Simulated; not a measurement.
# Pb_Si (−1) in a 126-atom cell of Si3N4 (P6_3/m), part 2 of 2

Aim: the structure, spin and electronic states of Pb_Si in Si3N4 (P6_3/m) with charge −1. The model is a cell of 126 host atoms with 1 Si taken out and 1 Pb put in.

Plane-wave PAW DFT, PBEsol; relaxation and single points of a defect supercell at fixed charge in a uniform background.

So far: The starting structure; Geometry, PBEsol.

### Step 3. Single point

Level of this step: plane-wave PAW DFT, PBEsol; single point of a charged defect supercell on the structure relaxed with PBEsol; PAW set soft_1.

The relaxed structure is kept and the sampling changed to a 2×2×2 shifted mesh. This run also reports how far each state near the gap is spread, and the spin density at the nuclei.

The sampling is now a 2×2×2 shifted mesh.

File qm1_M1.point/input.yaml:

```yaml
crystal:
  checkpoint: "../qm1_M1.relax.run"
  host: checkpoint
total_charge: -1
basis:
  ecutwfc: 420
  xc_grid: 2
hamiltonian:
  xc: pbesol
  pseudopotentials: { kind: paw, paw: { folder: soft_1 }, xc_functional: pbe }
kpoints:
  mp_grid: { grid: [2, 2, 2], shift: [0.5, 0.5, 0.5] }
magnetization:
  spin_polarized: true
  initial_magnetization: 1
  spin_locking: { lock_magnetization: hard }
scf:
  occupations: { method: fermi_dirac, width: 0.01 }
  max_iter: 100
output:
  forces: true
  eigenvalues: true
  charged_corrections:
    epsilon: [4.29, 4.29, 4.37]
    static_epsilon: [8.29, 8.29, 8.25]
    defect_position: [0.352834, 0.473222, 0.583333]
  eigenstates: { localisation: true }
  populations: true
  efg: {}
  band_densities: [{ bands: [v1, v1] }, { bands: [c1, c1] }]
  write_density: true
  write_potential: true
  volumetric_format: npy
checkpoint:
  read: "../qm1_M1.relax.run"
  write: "../qm1_M1.point.run"
  compress: false
  write_wavefunctions: false
  write_every: 100000
```

The run is started by

```bash
$ dft run input.yaml --threads 4 --pin off --max-ram 15073MiB --backend cpu --events-out ev --progress --plain --runs-dir out
```

Numbers of over 12 decimals in the logs are rounded to 6 here.

Output:

```text
[...]
crystal.checkpoint: the structure is that of <dir>, a `relax` run, at its step 9: its result, under pbesol at a charge of -1 e; 126 atoms read, 0 with a starting moment; crystal.structure_sha256 for this input is
Pb: output.efg is read without spin–orbit coupling, which moves field gradients at and beside such atoms by some per cent and up to a factor of two; PAW files take it under magnetization.noncollinear and magnetization.spin_orbit
[...]
Crystal: 126 atoms, lattice volume = 1318.628 Å³
Basis set: ecut = 420 eV, 25805 PW (Γ), exchange–correlation on 180×180×120 points (8 copies of the dense FFT grid, shifted against one another)
Bands: 420, of which v1, the nominal top of the filled ones, is band 294 counted from 1 (293 counted from 0)
Symmetry: 1 space group operations
[...]
k-points: 4 of 8 (time reversal used)
[...]
Starting moments: Σ|m| = 1 μB on 126 of 126 sites; this step starts from the density that it was given
[...]
SCF iter   5: F=-72081.858439 eV  HF=-72081.858439 eV  |F-HF|=1.31e-9  |Δ(HF+E_count)|=   2.16e-8  Δρ=3.09e-7 (↑2.95e-7 ↓3.09e-7)  dr2=5.88e-9  dr2_m=6.05e-11  M=1.000 μB ∫|m|=1.151 μB  ethr=4.43e-12  ⟨swp⟩=8.5  Hψ=17488  notcnv=0
SCF 1 converged in 5 iterations: F = -72081.858439 eV  dr2 = 5.88e-9
[...]
SCF converged after 5 iterations
Magnetization: 1.0000 μB (294.0000 up, 293.0000 down)
Absolute magnetization: 1.0859 μB (∫|ρ↑−ρ↓|, with the PAW one-centre terms)
[...]
Per-site moments (μB) at R_I (Å): [(9.145020626792582e-5, 0.709597), (0.000423122, 0.685455), (0.000109442, 0.708847), [... 123 left out ...]
Free energy (F): -72081.858439 eV
[...]
Internal energy: -72081.858439 eV  (E = F + TS)
E sigma→0 (E₀):  -72081.858439 eV
Fermi energy:    11.134371 (↑ 11.875489, ↓ 9.786722) eV
[...]
--- Forces (eV/Å), atoms counted from 1 ---
  atom   1  Si    -0.00057650    -0.00214077     0.00079945
  atom   2  Si     0.00264319    -0.00311366     0.00904286
  [... 41 atoms left out ...]
  atom  44  Pb    -0.00673669     0.00319399     0.00211990
  [... 7 atoms left out ...]
  atom  52  Si    -0.00066458    -0.00213755    -0.00099659
  [... 3 atoms left out ...]
  atom  56  Si     0.00057960    -0.00591335    -0.00294116
  [... 5 atoms left out ...]
  atom  62  N     -0.00213782     0.00509538    -0.00159338
  [... 4 atoms left out ...]
  atom  67  N      0.00338970     0.00128252     0.00242367
  [... 3 atoms left out ...]
  atom  71  N     -0.00022318    -0.00654170    -0.00096815
  [... 11 atoms left out ...]
  atom  83  N      0.00187505    -0.00067545    -0.00050740
  [... 2 atoms left out ...]
  atom  86  Si     0.00227148    -0.00246856    -0.00831450
  [... 26 atoms left out ...]
  atom 113  N     -0.00070913    -0.00678625     0.00131063
  [... 13 atoms left out ...]
  max |Σ_I F_I| component: 2.46e-5 eV/Å
--- PAW observables at the nuclei: V_zz in 10²¹ V/m², potentials from the cell's mean, atoms counted from 1 ---
  [... 2 lines on atoms farther from the defect left out ...]
  atom   2  Si V_zz =    +1.977978   η = 0.7759   by run symmetry: allowed
            electrostatic potential = -1360.562441 V   contact ρ = 12820.470081 e/Å³   contact ρ_s (e/Å³): all electrons -0.001733, valence -0.000605
  [... 82 lines on atoms farther from the defect left out ...]
  atom  44  Pb V_zz =    +6.932290   η = 0.3623   by run symmetry: allowed
[...]
atom  52  Si V_zz =    -2.030356   η = 0.2238   by run symmetry: allowed
[...]
atom  56  Si V_zz =    +2.479564   η = 0.7702   by run symmetry: allowed
[...]
atom  62  N  V_zz =    -4.188135   η = 0.1771   by run symmetry: allowed
[...]
atom  67  N  V_zz =    -4.066719   η = 0.1583   by run symmetry: allowed
[...]
atom  71  N  V_zz =    -3.658713   η = 0.2426   by run symmetry: allowed
[...]
atom  83  N  V_zz =    -4.763401   η = 0.0068   by run symmetry: allowed
[...]
atom  86  Si V_zz =    +1.974760   η = 0.7768   by run symmetry: allowed
[...]
atom 113  N  V_zz =    -3.665711   η = 0.2425   by run symmetry: allowed
[...]
F Makov-Payne    = n/a  (the rows are of the electrons' constant alone; dft place-levels tells what screens the charge)
[...]
--- Band table (eV; the first three rows and the last of 8) ---
[...]
[... further k-points left out ...]
--- Löwdin populations: 126 sites ---
  site symbol       q [e]    m [muB]
     0     Si      2.6457     0.0003
     1     Si      2.6666     0.0028
  [... 41 atoms left out ...]
    43     Pb     12.9502     0.3088
  [... 7 atoms left out ...]
    51     Si      2.6551    -0.0016
  [... 3 atoms left out ...]
    55     Si      2.6556     0.0048
  [... 5 atoms left out ...]
    61      N      5.9252     0.1220
  [... 4 atoms left out ...]
    66      N      5.9273     0.1272
  [... 3 atoms left out ...]
    70      N      5.9156     0.1511
  [... 11 atoms left out ...]
    82      N      5.8935    -0.0010
  [... 2 atoms left out ...]
    85     Si      2.6664     0.0028
  [... 26 atoms left out ...]
   112      N      5.9156     0.1494
  [... 13 atoms left out ...]
  spilling = 0.014033 (of n_electrons = 587.000000)
--- Band densities, each state counted as filled ---
  window                                       electrons  max residual (eV)  cut levels
  bands: [v1, v1]                    1.000000 + 1.000000             4.9e-4           0
  bands: [c1, c1]                    1.000000 + 1.000000             1.2e-4           0
```

It took 5.1 min on 4 threads of Intel Xeon Platinum 8559C (Emerald Rapids), shared host; peak memory 10 GiB.

The column dr2 measures how far the density is from self-consistency, as an energy; F and HF (Harris–Foulkes) agree once it is small.

Under PBEsol at a 2×2×2 shifted mesh the largest force component on this structure is 0.01 eV/Å.

States next to the filling edge at the first k-point, on the run's own zero (eigenstates.tsv). The participation number counts the atoms that a state is spread over, of 126; bands count from 0.

| spin | band | energy (eV) | occupation | participation | largest share on | share |
| --- | --- | --- | --- | --- | --- | --- |
| down | 287 | 7.839 | 1.00 | 35.8 | N106 | 0.09 |
| down | 288 | 7.889 | 1.00 | 39.9 | N103 | 0.07 |
| down | 289 | 7.963 | 1.00 | 30.2 | N71 | 0.11 |
| down | 290 | 8.005 | 1.00 | 39.5 | N113 | 0.07 |
| down | 291 | 8.142 | 1.00 | 21.8 | N67 | 0.16 |
| down | 292 | 8.222 | 1.00 | 6.3 | N62 | 0.36 |
| down | 293 | 11.323 | 0.00 | 7.6 | Pb44 | 0.26 |
| down | 294 | 12.804 | 0.00 | 96.2 | Si59 | 0.02 |
| down | 295 | 12.862 | 0.00 | 97.9 | Si100 | 0.03 |
| down | 296 | 12.911 | 0.00 | 105.1 | Si13 | 0.02 |
| down | 297 | 13.049 | 0.00 | 76.2 | Si51 | 0.03 |
| up | 288 | 7.871 | 1.00 | 43.2 | N103 | 0.07 |
| up | 289 | 7.936 | 1.00 | 40.9 | N71 | 0.07 |
| up | 290 | 7.990 | 1.00 | 40.9 | N66 | 0.06 |
| up | 291 | 8.103 | 1.00 | 28.4 | N67 | 0.13 |
| up | 292 | 8.175 | 1.00 | 7.7 | N62 | 0.32 |
| up | 293 | 10.945 | 1.00 | 7.2 | Pb44 | 0.27 |
| up | 294 | 12.800 | 0.00 | 98.3 | Si59 | 0.02 |
| up | 295 | 12.847 | 0.00 | 97.7 | Si2 | 0.02 |
| up | 296 | 12.900 | 0.00 | 108.7 | Si13 | 0.02 |
| up | 297 | 13.046 | 0.00 | 77.4 | Si51 | 0.03 |
| up | 298 | 13.080 | 0.00 | 68.6 | Si56 | 0.03 |

Under PBEsol at the first k-point of a 2×2×2 shifted mesh, the highest filled state is spin up, spread over 7 of 126 atoms, and the lowest empty one, 0.38 eV above it, is spin down, spread over 8 of 126 atoms.

Löwdin populations of the atoms near the centre, and their excess over far atoms of the same element, which can also hold differences between inequivalent host sites (the log counts sites from 0):

| atom | distance from the centre (Å) | electrons | excess |
| --- | --- | --- | --- |
| Pb44 | 0.06 | 12.950 | - |
| N67 | 2.08 | 5.927 | 0.017 |
| N62 | 2.14 | 5.925 | 0.015 |
| N113 | 2.15 | 5.916 | 0.006 |
| N71 | 2.15 | 5.916 | 0.006 |
| Si86 | 2.95 | 2.666 | 0.020 |
| Si2 | 2.95 | 2.667 | 0.020 |
| N83 | 3.06 | 5.893 | -0.017 |

The largest moments in the atoms' spheres: N71 0.11, N113 0.11, Pb44 0.10, N67 0.10, N62 0.10, N76 0.01 μB.

Contact couplings A = (2/3) μ0 ge μB gN μN ρs / (2S h), for each element's most abundant magnetic isotope:

| atom | isotope | distance from the centre (Å) | contact spin density (e/Å³) | A (MHz) |
| --- | --- | --- | --- | --- |
| Pb44 | 207Pb | 0.06 | 220 | 30943.7 |
| N67 | 14N | 2.08 | 1.30 | 62.1 |
| N71 | 14N | 2.15 | 1.07 | 51.1 |
| N113 | 14N | 2.15 | 1.06 | 50.8 |
| N62 | 14N | 2.14 | 0.808 | 38.7 |
| Si5 | 29Si | 5.14 | 0.0623 | -8.2 |
| Si52 | 29Si | 3.15 | -0.0354 | 4.7 |
| Si11 | 29Si | 5.54 | 0.0321 | -4.2 |
| Si47 | 29Si | 3.21 | -0.0320 | 4.2 |
| Si89 | 29Si | 3.21 | -0.0317 | 4.2 |

Spin density in the ab plane at fractional z = 0.583, through the centre, with atoms of Si and Pb and N within 0.45 Å of it.

Ten even steps from '0' (-0.14 e/Å³) to '9' (0.20 e/Å³), each cell a mean:
```
4444444444444444444444444444444444444
4444444444444444444444444444444444444
4444444444444444444444444444444444444
4444444444444444444444444444444444444
4444444444444444444444444444444444444
4444444444444444444444444444444444444
4444444444444444444444444444444444444
4444444444444444444444444444444444444
4444444444444444444444444444444444444
4444444444444444444444444444444444444
4444444444445565544444444444444444444
4444444454445335544444444444444444444
4444454895442025544444444444444444444
4444565864454444444444444444444444444
4444444444444444444444444444444444444
4444444444458754444444444444444444444
4444444444579544444444444444444444444
4444444444456544444444444444444444444
4444444444454444444444444444444444444
4444444444444444444444444444444444444
4444444444444444444444444444444444444
4444444444444444444444444444444444444
4444444444444444444444444444444444444
4444444444444444444444444444444444444
```
Columns run along a (13.2 Å), rows up along b (13.2 Å). Atoms in or near the plane, at fractional coordinates: Si at (0.02, 0.81), Pb at (0.36, 0.48), Si at (0.68, 0.14), Si at (0.19, 0.20), Si at (0.53, 0.88), Si at (0.86, 0.55), Si at (0.12, 0.64), Si at (0.46, 0.31), Si at (0.79, 0.98), N at (0.00, 0.67), N at (0.33, 0.30), N at (0.67, 0.00), N at (0.18, 0.45), N at (0.54, 0.12) and more.

Valence density in the ab plane at fractional z = 0.583, through the centre, with atoms of Si and Pb and N within 0.45 Å of it. It is the smooth field of the valence electrons, not physical close to the nuclei.

Ten steps, logarithmic in the rise over the least value, from '0' (0.0 e/Å³) to '9' (7.2 e/Å³), each cell a mean:
```
0001233211111110111224678764222321000
0111211101111111122234555433333211110
2223211112232211233223332222222123332
3233211245653212332344432111112356654
2222213578753111234577642101124688764
4443235788642001236788631111235777543
6654345665310000246776321111224443345
8764334432000000234442111111111212367
7653223210000001122211111111011123578
4333332100000122221100111111122234555
2222222222223565431112232211233223332
1111234554357898531235654212233344432
1012357875579997422478864211234577642
1113578864578864224688742100135788641
1113456533455543335665310000236776421
1112222112357765333432100000134543211
1111111124688864222220000000122211111
1111122245777643333210000011211100111
2112232234543322322122222223321111233
3212332344321111112456543233321135664
2112235665321001135788653223212468875
1011357886421011246887543443223578753
0002368875211111245654346665334565421
0002356542111111122222468875433432100
```
Columns run along a (13.2 Å), rows up along b (13.2 Å). Atoms in or near the plane, at fractional coordinates: Si at (0.02, 0.81), Pb at (0.36, 0.48), Si at (0.68, 0.14), Si at (0.19, 0.20), Si at (0.53, 0.88), Si at (0.86, 0.55), Si at (0.12, 0.64), Si at (0.46, 0.31), Si at (0.79, 0.98), N at (0.00, 0.67), N at (0.33, 0.30), N at (0.67, 0.00), N at (0.18, 0.45), N at (0.54, 0.12) and more.

Electrostatic potential energy in the ab plane at fractional z = 0.583, through the centre, with atoms of Si and Pb and N within 0.45 Å of it. With pseudopotentials it is smooth inside the atoms' cores, unlike the true potential.

Ten even steps from '0' (-37 eV) to '9' (14 eV), each cell a mean:
```
9999999999999999999887621362452589999
9999999999999999986423677863236899999
8767899999998999852542689987789999999
3224799997678999732336899999999975576
5525899730169999865543699999988500252
2368998301599999997100699999988313652
4578766668999999996226999999999889876
0154322689999999998889999999999999861
2543633799999999999999999999999887730
8732358999999998899999999999997422567
9877899999998644689999998899863452589
9999998778862111489997678999842335899
9999972027611211699830059999875544699
9999830158411136898500489999997200599
9999977898755788876668999999996225899
9999999999874367332379999999998888999
9999999888610142552589999999999999999
9999986445423652236899999999999999999
9999843424789887789999999877889999999
9998514437999999999976885222689998668
9998644467999999987301543633799951038
9999873015999999984014632347899720379
9999950038999999997788875458865567999
9999976789999999999999840026332279999
```
Columns run along a (13.2 Å; values clipped at the 3rd and 97th percentile), rows up along b (13.2 Å). Atoms in or near the plane, at fractional coordinates: Si at (0.02, 0.81), Pb at (0.36, 0.48), Si at (0.68, 0.14), Si at (0.19, 0.20), Si at (0.53, 0.88), Si at (0.86, 0.55), Si at (0.12, 0.64), Si at (0.46, 0.31), Si at (0.79, 0.98), N at (0.00, 0.67), N at (0.33, 0.30), N at (0.67, 0.00), N at (0.18, 0.45), N at (0.54, 0.12) and more.

From the caveats of place-levels on the PBEsol run of this state at a 2×2×2 shifted mesh, each cut to its opening words:

- charge −1 (1 μB): its displacements don't fall off away from the defect: farther atoms stand 0.037 Å off the host's places
- charge −1 (1 μB): flagged: stability check not made

### Step 4. Summary of results

```json
{
 "charge": "−1",
 "total moment": "1.00 μB, locked in the input",
 "energy gained in the first finished relaxation of this state as set up": "15.61 eV, from the randomly displaced start",
 "largest displacement from the ideal sites": "0.43 Å",
 "neighbours of Pb44": "N 2.12, N 2.12, N 2.14, N 2.14, Si 2.95, Si 2.95, N 3.01 Å",
 "move of Pb44 off its site": "0.06 Å",
 "highest filled state at the first k-point": "spin up, spread over 7 of 126 atoms",
 "lowest empty state at the first k-point": "0.38 eV above it, spin down, spread over 8 of 126 atoms",
 "largest contact hyperfine coupling": "30944 MHz (207Pb, Pb44)"
}
```

**Reading.** At charge −1 the cell relaxes by 15.61 eV from its start (a figure that depends in part on that start) in its first finished relaxation; after the last one (PBEsol) atoms stand up to 0.43 Å from the ideal sites; at the first k-point the highest filled state is spread over 7 of 126 atoms and the lowest empty one lies 0.38 eV above it. place-levels (PBEsol) holds charge −1 at 1 μB, and puts (0/−1) at 3.05 eV (no change of the lowest state) and (−1/−2) at 1.17 eV (no change of the lowest state) above the valence top, with a gap of 4.19 eV. The energy fell by 15.612 eV from the randomly displaced start; against the sites as typed, N71 ends farthest off, by 0.43 Å, once the mean shift is taken out. Against a neutral run at the same places, place-levels reads the difference in charge as narrow (1.20 Å where it is widest against the cell, wide from 1.51 Å); the carrier so read can be that of either run. Keep in mind: the images are only 8.7 Å apart; PBEsol makes the gap too small and tends to spread out bound carriers; spin–orbit coupling, which can matter with heavy atoms, is left out.

[Logs are printed without paths, hosts, clocks, repeated set-up lines and the standing remarks that a program may print on its own settings, such as how far it seeks lower states.]

[Hosts, paths, dates, database ids (printed as entryN), source tags and the programs' standing remarks are cut or masked in the printed files.]

[A defect's name tells the site on which it was built; relaxed atoms can leave that site.]

[For some hosts the program warned that the k-mesh of the response run may be too coarse for force constants and the static dielectric constant; such warnings are not shown here.]
